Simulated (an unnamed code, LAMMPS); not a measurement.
**Amorphous carbon (100 atoms): a short ab initio trajectory**

How do the atoms of amorphous carbon (100 atoms) move, and what local order do they keep?

Program: the unnamed code. Level of theory: Kohn-Sham DFT, revPBE, PAW (set soft_2), plane waves. Results are calculated unless marked as measured.

## (1) The starting structure

The cell holds 100 atoms: 100 C. Cell: a = 8.808 Å, b = 8.808 Å, c = 8.808 Å, α = 90.0°, β = 90.0°, γ = 90.0°. 100 atoms (100 C) placed at random at 2.92 g/cm³, melted at 6000 K for 10 ps at fixed volume with the Tersoff potential (Tersoff, Phys. Rev. B 39, 5566 (1989)). Quenched from 6000 K to 300 K at 100 K/ps and fixed volume, held 5 ps, then minimised at fixed cell.

Before any run, some limits are plain. The quench rate of 100 K/ps far exceeds what a furnace or splat quench reaches, so expect more defects and frozen-in strain than in a real sample. The starting topology of bonds comes from the classical model.

## (2) The classical run that made the cell

A classical potential makes the cell.

This step: classical MD, Tersoff potential (Tersoff, Phys. Rev. B 39, 5566 (1989)) (LAMMPS 22 Jul 2025 - Update 4).

Input file in.lmp:

```
# melt-quench of C100
units metal
atom_style atomic
boundary p p p
region box block 0 8.8077 0 8.8077 0 8.8077
create_box 1 box
mass 1 12.0110   # C
create_atoms 1 random 100 710519 NULL overlap 1.37 maxtry 2000
pair_style tersoff
pair_coeff * * SiCGe.tersoff C
neigh_modify delay 0 every 1 check yes
thermo_style custom step time temp pe press density
thermo_modify norm yes
timestep 0.0005
thermo 100
min_style cg
minimize 1e-4 1e-4 200 2000
reset_timestep 0
velocity all create 6000 710520 mom yes dist gaussian
fix lim all nve/limit 0.05
fix lan all langevin 6000 6000 0.05 710521 zero yes
thermo 500
run 1000 post no
unfix lim
unfix lan
thermo 3333
fix md all nvt temp 6000 6000 0.05
run 20000 post no
unfix md
thermo 11400
fix md all nvt temp 6000 300 0.05
run 114000 post no
unfix md
thermo 5000
fix md all nvt temp 300 300 0.05
run 10000 post no
unfix md
thermo 100
min_style cg
minimize 0 1e-3 2000 20000
write_dump all custom glass.dump id type xs ys zs modify sort id
```

The run is started by

```
$ lmp -in in.lmp -log none -nocite
```

Numbers of over 12 decimals in the logs are rounded to 6 here.

Output:

```text
LAMMPS (22 Jul 2025 - Update 4)
Created orthogonal box = (0 0 0) to (8.8077 8.8077 8.8077)
Created 100 atoms
   Step          Time           Temp          PotEng         Press         Density
         0   0              0             -2.6342447      810590.16      2.9190443
        45   0.0225         0             -5.6318073      168374.57      2.9190443
Minimization stats:
  Stopping criterion = energy tolerance
  Energy initial, next-to-last, final =
     -2.63424474554368  -5.63153806136305  -5.63180732998785
  Force two-norm initial, final = 153.43279 20.001952
  Iterations, force evaluations = 45 90
   Step          Time           Temp          PotEng         Press         Density
         0   0              6000          -5.6318073      288402.59      2.9190443
       500   0.25           5874.4108     -5.857547       355443.65      2.9190443
      1000   0.5            6508.4388     -5.8004123      307370.14      2.9190443
   Step          Time           Temp          PotEng         Press         Density
      1000   0.5            6508.4388     -5.8004123      307370.14      2.9190443
      3333   1.6665         5240.8488     -5.8565405      367389.03      2.9190443
      6666   3.333          5476.389      -5.8638657      384606.54      2.9190443
      9999   4.9995         6723.0445     -5.8609818      394575.9       2.9190443
     13332   6.666          6577.5841     -5.8920181      366691.28      2.9190443
     16665   8.3325         6510.7869     -5.7217945      339792.26      2.9190443
     19998   9.999          5756.7545     -5.9457746      460070.14      2.9190443
[... 1 line left out ...]
   Step          Time           Temp          PotEng         Press         Density
[... 12 lines left out ...]
   Step          Time           Temp          PotEng         Press         Density
[... 1 line left out ...]
    140000   70             307.09714     -6.8765723      113187.91      2.9190443
    145000   72.5           331.91818     -6.8719938      123520.06      2.9190443
   Step          Time           Temp          PotEng         Press         Density
    145000   72.5           331.91818     -6.8719938      123520.06      2.9190443
    145091   72.5455        331.91818     -6.9133119      108199.61      2.9190443
Minimization stats:
  Stopping criterion = force tolerance
  Energy initial, next-to-last, final =
     -6.87199380445525  -6.91331189650691  -6.91331189663364
  Force two-norm initial, final = 25.330066 0.00074977215
  Iterations, force evaluations = 91 339
```

## (3) Single point at the start

A single point comes first, to see the forces before anything moves.

Input file input.yaml:

```yaml
crystal:
  lattice:
    - [8.8077, 0.0, 0.0]
    - [0.0, 8.8077, 0.0]
    - [0.0, 0.0, 8.8077]
  atoms:
    - { symbol: C, position: [0.8096, 0.05889, 0.38432] }
    - { symbol: C, position: [0.61026, 0.87341, 0.73975] }
    - { symbol: C, position: [0.98573, 0.95962, 0.82735] }
    - { symbol: C, position: [0.07694, 0.97429, 0.48741] }
    - { symbol: C, position: [0.86543, 0.66654, 0.18687] }
    - { symbol: C, position: [0.88904, 0.49123, 0.22145] }
    - { symbol: C, position: [0.62199, 0.85998, 0.3138] }
    - { symbol: C, position: [0.57327, 0.95685, 0.18871] }
    - { symbol: C, position: [0.65855, 0.56251, 0.79875] }
    - { symbol: C, position: [0.50368, 0.5384, 0.5643] }
    - { symbol: C, position: [0.94983, 0.54043, 0.8809] }
    - { symbol: C, position: [0.43852, 0.37008, 0.98065] }
    - { symbol: C, position: [0.51893, 0.64044, 0.20308] }
    - { symbol: C, position: [0.1423, 0.06372, 0.61494] }
    - { symbol: C, position: [0.75866, 0.29531, 0.51147] }
    - { symbol: C, position: [0.34031, 0.22182, 0.0383] }
    - { symbol: C, position: [0.3625, 0.48984, 0.50051] }
    - { symbol: C, position: [0.75292, 0.6673, 0.53122] }
    - { symbol: C, position: [0.25289, 0.21552, 0.18393] }
    - { symbol: C, position: [0.10738, 0.58834, 0.58146] }
    - { symbol: C, position: [0.57274, 0.48245, 0.19099] }
    - { symbol: C, position: [0.99988, 0.79447, 0.79918] }
    - { symbol: C, position: [0.08732, 0.16367, 0.14421] }
    - { symbol: C, position: [0.95154, 0.267, 0.74982] }
    - { symbol: C, position: [0.00251, 0.26588, 0.04241] }
    - { symbol: C, position: [0.46201, 0.09031, 0.59254] }
    - { symbol: C, position: [0.83568, 0.54688, 0.59457] }
    - { symbol: C, position: [0.09775, 0.73052, 0.03989] }
    - { symbol: C, position: [0.23284, 0.37462, 0.26355] }
    - { symbol: C, position: [0.41334, 0.71361, 0.09195] }
    - { symbol: C, position: [0.4838, 0.09287, 0.86164] }
    - { symbol: C, position: [0.36277, 0.07762, 0.95697] }
    - { symbol: C, position: [0.93928, 0.99731, 0.98586] }
    - { symbol: C, position: [0.10651, 0.69914, 0.32082] }
    - { symbol: C, position: [0.5867, 0.40662, 0.04899] }
    - { symbol: C, position: [0.97221, 0.69691, 0.92796] }
    - { symbol: C, position: [0.1237, 0.63342, 0.16904] }
    - { symbol: C, position: [0.5765, 0.30415, 0.71021] }
    - { symbol: C, position: [0.22236, 0.19019, 0.56083] }
    - { symbol: C, position: [0.21307, 0.95564, 0.36482] }
    - { symbol: C, position: [0.1752, 0.88706, 0.04952] }
    - { symbol: C, position: [0.2004, 0.49595, 0.14294] }
    - { symbol: C, position: [0.85929, 0.01676, 0.73792] }
    - { symbol: C, position: [0.42205, 0.68568, 0.91893] }
    - { symbol: C, position: [0.97948, 0.93891, 0.24636] }
    - { symbol: C, position: [0.30215, 0.42516, 0.75241] }
    - { symbol: C, position: [0.87261, 0.36595, 0.09848] }
    - { symbol: C, position: [0.26443, 0.77474, 0.68623] }
    - { symbol: C, position: [0.14571, 0.33092, 0.54059] }
    - { symbol: C, position: [0.45908, 0.18996, 0.73165] }
    - { symbol: C, position: [0.49548, 0.09522, 0.24543] }
    - { symbol: C, position: [0.559, 0.47, 0.70286] }
    - { symbol: C, position: [0.18184, 0.18511, 0.83706] }
    - { symbol: C, position: [0.21215, 0.47612, 0.98045] }
    - { symbol: C, position: [0.81428, 0.82154, 0.53473] }
    - { symbol: C, position: [0.0574, 0.58538, 0.42772] }
    - { symbol: C, position: [0.37536, 0.81693, 0.57101] }
    - { symbol: C, position: [0.87778, 0.41064, 0.51261] }
    - { symbol: C, position: [0.75456, 0.19756, 0.9196] }
    - { symbol: C, position: [0.0966, 0.73976, 0.6575] }
    - { symbol: C, position: [0.69526, 0.78328, 0.98433] }
    - { symbol: C, position: [0.4894, 0.92363, 0.6193] }
    - { symbol: C, position: [0.74244, 0.91519, 0.41188] }
    - { symbol: C, position: [0.59352, 0.9821, 0.87175] }
    - { symbol: C, position: [0.09491, 0.33767, 0.36967] }
    - { symbol: C, position: [0.07974, 0.43784, 0.89368] }
    - { symbol: C, position: [0.05256, 0.99435, 0.10712] }
    - { symbol: C, position: [0.37803, 0.75839, 0.41746] }
    - { symbol: C, position: [0.96722, 0.45503, 0.36889] }
    - { symbol: C, position: [0.51914, 0.37564, 0.29917] }
    - { symbol: C, position: [0.13978, 0.0249, 0.78936] }
    - { symbol: C, position: [0.25133, 0.80124, 0.31888] }
    - { symbol: C, position: [0.03768, 0.19234, 0.29988] }
    - { symbol: C, position: [0.32768, 0.09597, 0.30914] }
    - { symbol: C, position: [0.72655, 0.19992, 0.38595] }
    - { symbol: C, position: [0.35623, 0.50957, 0.89831] }
    - { symbol: C, position: [0.97338, 0.05711, 0.37231] }
    - { symbol: C, position: [0.76138, 0.90406, 0.67208] }
    [... 16 atom lines left out ...]
    - { symbol: C, position: [0.99234, 0.33712, 0.60729] }
    - { symbol: C, position: [0.78739, 0.05989, 0.01227] }
    - { symbol: C, position: [0.60118, 0.63715, 0.47782] }
    - { symbol: C, position: [0.35496, 0.15293, 0.47512] }
    - { symbol: C, position: [0.31528, 0.80234, 0.83832] }
    - { symbol: C, position: [0.81366, 0.17871, 0.76107] }
kpoints:
  mp_grid: { grid: [1, 1, 1] }
hamiltonian:
  xc: revpbe
scf:
  occupations: { method: fermi_dirac, width: 0.025 }
output:
  forces: true
  stress: true
```

The run is started by

```
$ dft run input.yaml --threads 8 --pin off --max-ram 15872MiB --backend cpu --events-out ev --progress --plain --runs-dir out
```

Output:

```text
Engine: dft, aarch64-unknown-linux-gnu
Pseudopotentials: kind: paw
Pseudopotential: C, paw, valence charge 4, recommended cutoff 420 eV (normal), C.paw
[... 5 lines on functional and potentials left out ...]
Crystal: 100 atoms, lattice volume = 683.262 Å³
Basis set: ecut = 420 eV, 13301 PW (Γ), exchange–correlation on 120×120×120 points (8 copies of the dense FFT grid, shifted against one another)
Bands: 300, of which v1, the nominal top of the filled ones, is band 200 counted from 1 (199 counted from 0)
Symmetry: 1 space group operations
Space group: P1 (ITA 1), of the structure as read, at distance tolerance 8.8e-5 Å
k-points: 1
[... 4 lines on functional and potentials left out ...]
Initial density: superposition of atomic densities (neutral atoms: chi_scale 0, normalization atom), corrected by the library's trained network
Initial wavefunctions: pseudopotential atomic-orbital guess
Functional: x = revpbe(κ = 1.245, μ = 0.219515), c = pbe(β = 0.066725)
SCF iter   1: F=—  HF=-25076.931693 eV  |F-HF|=—  |Δ(HF+E_count)|=         —  Δρ=2.21e-2  dr2=8.72e0  ethr=1.77e-3  ⟨swp⟩=6.0  Hψ=1336  notcnv=0  defer=34
preconditioner: auto → Kerker (q_TF=auto, 2.495 Å⁻¹)  [metal: Δε(μ)=0.040 eV  Ē_g=14.888 eV  σ=0.025 eV  W_gap=0.38  n_scr=178 (ndim 8)  ℏωp=28.4 eV  f_vac=0.000  D(μ)=34.99/eV (n_scr^D=340)]
SCF iter   2: F=—  HF=-25076.340635 eV  |F-HF|=—  |Δ(HF+E_count)|=   5.91e-1  Δρ=1.14e-2  dr2=3.17e0  ethr=1.77e-3  ⟨swp⟩=1.0  Hψ=345  notcnv=0  defer=36
SCF iter   3: F=—  HF=-25076.016482 eV  |F-HF|=—  |Δ(HF+E_count)|=   3.24e-1  Δρ=3.63e-3  dr2=1.50e-1  ethr=7.92e-4  ⟨swp⟩=2.0  Hψ=256  notcnv=0  defer=65
SCF iter   4: F=—  HF=-25076.007616 eV  |F-HF|=—  |Δ(HF+E_count)|=   8.87e-3  Δρ=1.83e-3  dr2=4.10e-2  ethr=3.75e-5  ⟨swp⟩=2.0  Hψ=366  notcnv=0  defer=82
SCF iter   5: F=—  HF=-25076.005163 eV  |F-HF|=—  |Δ(HF+E_count)|=   2.45e-3  Δρ=4.02e-4  dr2=2.57e-3  ethr=1.02e-5  ⟨swp⟩=2.0  Hψ=219  notcnv=0  defer=82
SCF iter   6: F=—  HF=-25076.005246 eV  |F-HF|=—  |Δ(HF+E_count)|=   8.34e-5  Δρ=1.29e-4  dr2=3.14e-4  ethr=6.42e-7  ⟨swp⟩=2.0  Hψ=298  notcnv=0  defer=82
SCF iter   7: F=—  HF=-25076.005343 eV  |F-HF|=—  |Δ(HF+E_count)|=   9.66e-5  Δρ=4.54e-5  dr2=4.27e-5  ethr=7.84e-8  ⟨swp⟩=2.0  Hψ=348  notcnv=0  defer=82
SCF iter   8: F=—  HF=-25076.005061 eV  |F-HF|=—  |Δ(HF+E_count)|=   2.82e-4  Δρ=1.49e-5  dr2=4.43e-6  ethr=1.07e-8  ⟨swp⟩=3.0  Hψ=537  notcnv=0  defer=82
SCF iter   9: F=—  HF=-25076.005062 eV  |F-HF|=—  |Δ(HF+E_count)|=   5.75e-7  Δρ=5.30e-6  dr2=5.64e-7  ethr=1.11e-9  ⟨swp⟩=3.0  Hψ=457  notcnv=0  defer=82
SCF iter  10: F=-25076.005062 eV  HF=-25076.005062 eV  |F-HF|=8.42e-9  |Δ(HF+E_count)|=   1.06e-7  Δρ=1.86e-6  dr2=5.05e-8  ethr=2.50e-11  ⟨swp⟩=4.0  Hψ=836  notcnv=0
SCF 1 converged in 10 iterations: F = -25076.005062 eV  dr2 = 5.05e-8
  greatest PAW one-centre occupation: 0.697 electrons in one spin orbital (limit 2), on the C atom at site 30 (counted from 0), in its partial waves of l = 0
SCF converged after 10 iterations
Free energy (F): -25076.005062 eV
Harris-Foulkes:  -25076.005062 eV  (|F-HF|=8.42e-9)
Internal energy: -25075.929655 eV  (E = F + TS)
E sigma→0 (E₀):  -25075.967359 eV
Entropy (-TS):   -0.075407 eV (-0.754 meV/atom)
Fermi energy:    10.822812 eV
--- Per-component energies (eV) ---
  E_band       = 643.251052
  E_kinetic    = 9066.126041
  E_local      = -9950.642852  (includes V_loc(G=0)·N_el)
  E_nonlocal   = 2664.894468
  E_hartree    = 2721.962809
  E_xc         = -4813.946844
  E_vxc        = -5962.934694  (∫ρ·V_xc dr)
  E_paw        = -9992.594233  (= ΣΔE_a)
  E_vpaw       = -618.121251  (= ΣTr[D̂ρ^β])
  E_aug_tail   = 0.000682  (compensation charges beyond the density's cutoff)
  E_ewald      = -14770.562977
  E_core_change = -1.166749  (= ΣΔE_core)
  E_smearing   = -0.075407  (= −TS)
  E_closure    = -0.000000  (closes the sum)
  Σ components = -25076.005062   (vs F -25076.005062, Δ=0.00e0)
--- Forces (eV/Å), atoms counted from 1 ---
  atom   1  C     -1.56822815     0.20084542     0.41250276
  atom   2  C     -0.85112320     1.77504127    -0.02032853
  atom   3  C      0.50012927     0.76352766    -0.05978107
  atom   4  C      0.28562078     1.09468561     0.67780842
  atom   5  C      1.64458305    -2.40639851     1.97321392
  atom   6  C     -1.19238391     1.11235303    -1.61682324
  atom   7  C      1.10900724     1.87062841     0.92725017
  atom   8  C     -0.30200849     1.14969326    -0.33066763
  atom   9  C     -0.07947635    -1.07954944     1.23454557
  atom  10  C      1.77560416     0.04863410    -0.26778516
  atom  11  C      0.16453794    -3.28131363     0.07220660
  atom  12  C      0.60318383    -0.89761452     0.07744214
  atom  13  C     -1.21176869    -0.04109214    -2.49140451
  atom  14  C     -0.47788847    -2.26263195     1.97155559
[...]
atom  99  C      0.54759060    -1.31485081     1.44471527
  atom 100  C     -0.58432929    -1.68498277     2.04084534
  max |Σ_I F_I| component: 7.76e-5 eV/Å
--- Stress (GPa, compression-positive) ---
       12.751162      -2.979536      -5.184004
       -2.979538      10.464537      -0.262075
       -5.184004      -0.262075      10.869540
  P = ⅓ Tr σ = 11.3617 GPa (113.617 kbar)
```

Wall time 5.3 s (8 threads of Arm Neoverse V1, shared host); peak memory 0.89 GiB; 24 s of CPU time.

Numbers from this run:

```yaml
free_energy: -25076.0051 eV
free_energy_per_atom: -250.7601 eV/atom
scf_cycles: 10
pressure: 11.36 GPa
r_m_s_force_component: 1.296 eV/Å
longest_force: 4.899 eV/Å
fermi_energy: 10.82 eV
```

The r.m.s. force component of 1.3 eV/Å and the pressure of 11 GPa set the starting point.

Neighbours are counted within 1.85 Å (C-C).

Length of the force by element and coordination:

| element | coordination | atoms | mean length of the force (eV/Å) | spread | least | most |
| --- | --- | --- | --- | --- | --- | --- |
| C | all | 100 | 2.03 | 0.952 | 0.184 | 4.90 |
| C | 2 | 1 | 3.19 | 0 | 3.19 | 3.19 |
| C | 3 | 68 | 2.24 | 0.932 | 0.679 | 4.90 |
| C | 4 | 31 | 1.55 | 0.806 | 0.184 | 3.09 |

(Continued in part 2 of 3.)

[Logs are printed without paths, hosts, clocks, repeated set-up lines and the standing remarks that a program may print on its own settings, such as how far it seeks lower states.]

[Hosts, paths, dates, database ids (printed as entryN), source tags and the programs' standing remarks are cut or masked in the printed files.]
